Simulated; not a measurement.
**The vacancy V_Zn in ZnS (F-43m) at charge −2**

One charge state (−2) of a vacancy in ZnS (F-43m), run in a cell of 72 host atoms with 1 Zn taken out.

Main program and level: unnamed code; plane-wave PAW DFT, PBEsol; relaxation of all atoms of a supercell at fixed charge in a uniform background; PAW set soft_1.

The cell holds 71 atoms: 35 Zn and 36 S. Cell: a = 11.363 Å, b = 11.363 Å, c = 15.150 Å, α = 60.0°, β = 60.0°, γ = 60.0°. It derives from ZnS (space group F-43m). Nearest the centre at fractional (0.333, 0.667, 0.500): S36 at 2.32 Å, S14 at 2.32 Å, S12 at 2.32 Å, S20 at 2.32 Å, Zn21 at 3.79 Å, Zn29 at 3.79 Å, Zn5 at 3.79 Å, Zn23 at 3.79 Å. The cell carries charge −2.

Coordinates:

```xyz
71
Lattice="0.0000 8.0345 8.0345 8.0345 0.0000 8.0345 10.7127 10.7127 0.0000" Properties=species:S:1:pos:R:3 pbc="T T T"
Zn    0.0000    0.0000    0.0000
S     4.0173    4.0173    4.0173
Zn    2.6782    2.6782    0.0000
S     6.6954    6.6954    4.0173
Zn    5.3564    5.3564    0.0000
S     9.3736    9.3736    4.0173
Zn    8.0345    8.0345    0.0000
S    12.0518   12.0518    4.0173
Zn    2.6781    0.0000    2.6781
S     6.6954    4.0173    6.6954
Zn    5.3563    2.6782    2.6781
S     9.3736    6.6954    6.6954
Zn    8.0345    5.3564    2.6781
S    12.0518    9.3736    6.6954
Zn   10.7127    8.0345    2.6781
S    14.7299   12.0518    6.6954
Zn    5.3564    0.0000    5.3564
S     9.3736    4.0173    9.3736
Zn    8.0346    2.6782    5.3564
S    12.0518    6.6954    9.3736
Zn   10.7127    5.3564    5.3564
S    14.7300    9.3736    9.3736
Zn   13.3909    8.0345    5.3564
S    17.4082   12.0518    9.3736
Zn    0.0000    2.6781    2.6781
S     4.0173    6.6954    6.6954
Zn    2.6782    5.3563    2.6781
S     6.6954    9.3736    6.6954
Zn    5.3564    8.0345    2.6781
S     9.3736   12.0518    6.6954
Zn    8.0345   10.7127    2.6781
S    12.0518   14.7299    6.6954
Zn    2.6781    2.6781    5.3563
S     6.6954    6.6954    9.3736
Zn    5.3563    5.3563    5.3563
S     9.3736    9.3736    9.3736
Zn    8.0345    8.0345    5.3563
S    12.0518   12.0518    9.3736
Zn   10.7127   10.7127    5.3563
S    14.7299   14.7299    9.3736
Zn    5.3564    2.6781    8.0345
S     9.3736    6.6954   12.0518
Zn    8.0346    5.3563    8.0345
S    12.0518    9.3736   12.0518
S    14.7300   12.0518   12.0518
Zn   13.3909   10.7127    8.0345
S    17.4082   14.7299   12.0518
Zn    0.0000    5.3564    5.3564
S     4.0173    9.3736    9.3736
Zn    2.6782    8.0346    5.3564
S     6.6954   12.0518    9.3736
Zn    5.3564   10.7127    5.3564
S     9.3736   14.7300    9.3736
Zn    8.0345   13.3909    5.3564
S    12.0518   17.4082    9.3736
Zn    2.6781    5.3564    8.0345
S     6.6954    9.3736   12.0518
Zn    5.3563    8.0346    8.0345
S     9.3736   12.0518   12.0518
Zn    8.0345   10.7127    8.0345
S    12.0518   14.7300   12.0518
Zn   10.7127   13.3909    8.0345
S    14.7299   17.4082   12.0518
Zn    5.3564    5.3564   10.7128
S     9.3736    9.3736   14.7300
Zn    8.0346    8.0346   10.7128
S    12.0518   12.0518   14.7300
Zn   10.7127   10.7127   10.7128
S    14.7300   14.7300   14.7300
Zn   13.3909   13.3909   10.7128
S    17.4082   17.4082   14.7300
```

Known beforehand: the electronic dielectric constant, 6.08, and the static one, 8.98, computed on the host (DFPT, PBEsol).

The cell's shortest repeat is 11.4 Å.

```yaml
charge: −2
total_moment: none, the run has no spin polarisation
energy_gained_in_the_first_finished_relaxation_of_this_state_as_set_up: 0.97 eV, from the randomly displaced start
largest_displacement_from_the_ideal_sites: 0.13 Å
atoms_nearest_to_the_centre: S 2.18, S 2.20, S 2.22, S 2.22, Zn 3.69, Zn 3.70, Zn 3.70, Zn 3.70, Zn 3.70, Zn 3.70, Zn 3.71, Zn 3.71, Zn 3.72, Zn 3.72 Å
```

**Reading.** At charge −2 the cell relaxes by 0.97 eV from its start (a figure that depends in part on that start) in its first finished relaxation; after the last one (PBEsol) atoms stand up to 0.13 Å from the ideal sites. The energy fell by 0.971 eV from the randomly displaced start; against the sites as typed, S12 ends farthest off, by 0.13 Å, once the mean shift is taken out. The character of the states at the filling edge was not obtained, because no run with that analysis finished for this charge. Limits: one k-point off the zone centre stands for the whole zone; PBEsol makes the gap too small and tends to spread out bound carriers.

What was the input of the first run?

One input that does so (others would too):

qm2.relax/input.yaml reads:

```yaml
crystal:
  lattice:
    - [0.0, 2.67817585, 2.67817585]
    - [2.67817585, 0.0, 2.67817585]
    - [2.67817585, 2.67817585, 0.0]
  atoms:
    - { symbol: Zn, position: [0.0, 0.0, 0.0] }
    - { symbol: S, position: [0.75, 0.75, 0.75] }
  supercell: [3, 3, 4]
  defects: [{ vacancy: 44 }]
total_charge: -2
basis:
  ecutwfc: 420
  xc_grid: 2
hamiltonian:
  xc: pbesol
  pseudopotentials: { kind: paw, paw: { folder: soft_1 }, xc_functional: pbe }
kpoints:
  mp_grid: { grid: [1, 1, 1], shift: [0.25, 0.25, 0.25] }
scf:
  occupations: { method: fixed }
  max_iter: 80
output:
  forces: true
  charged_corrections:
    epsilon: 6.08
    static_epsilon: 8.98
    defect_position: [0.333333, 0.666667, 0.5]
relax:
  f_tol: 0.015
  max_steps: 60
  random_displacement: { amplitude: 0.04, seed: 4177 }
checkpoint:
  write: "../qm2.relax.run"
  compress: false
  write_wavefunctions: true
  write_every: 100000
```

Launch:

```console
$ dft run input.yaml --threads 32 --pin off --max-ram 84787MiB --backend cuda --events-out ev --progress --plain --runs-dir out --max-vram 78GiB
```

Measured cost of this study's runs, whether or not they are used above (PBEsol, Zn35S36, 71 atoms, charge -2, cutoff 420 eV), all on 1 × NVIDIA GB200 (shared by up to 2 runs) with 32 threads of Arm Neoverse V2, shared host:

| run | k-mesh | runs | wall time |
| --- | --- | --- | --- |
| relaxation of atoms | 1×1×1 | 1 | 7.2 s |
| SCF, from a saved state | 1×1×1 | 3 | 2 to 2.2 s each |
| SCF, from a saved state | 2×2×2 | 2 | 3.6 to 4.2 s each |
| SCF, from a saved state | 3×3×3 | 1 | 6.4 s |
| SCF, from a saved state | 4×4×4 | 1 | 13 s |

Each time is that of one step. Some steps read the files of earlier runs, which need not all be listed here.

[Logs are printed without paths, hosts, clocks, repeated set-up lines and the standing remarks that a program may print on its own settings, such as how far it seeks lower states.]

[Hosts, paths, dates, database ids (printed as entryN), source tags and the programs' standing remarks are cut or masked in the printed files.]

[A defect's name tells the site on which it was built; relaxed atoms can leave that site.]

[For some hosts the program warned that the k-mesh of the response run may be too coarse for force constants and the static dielectric constant; such warnings are not shown here.]
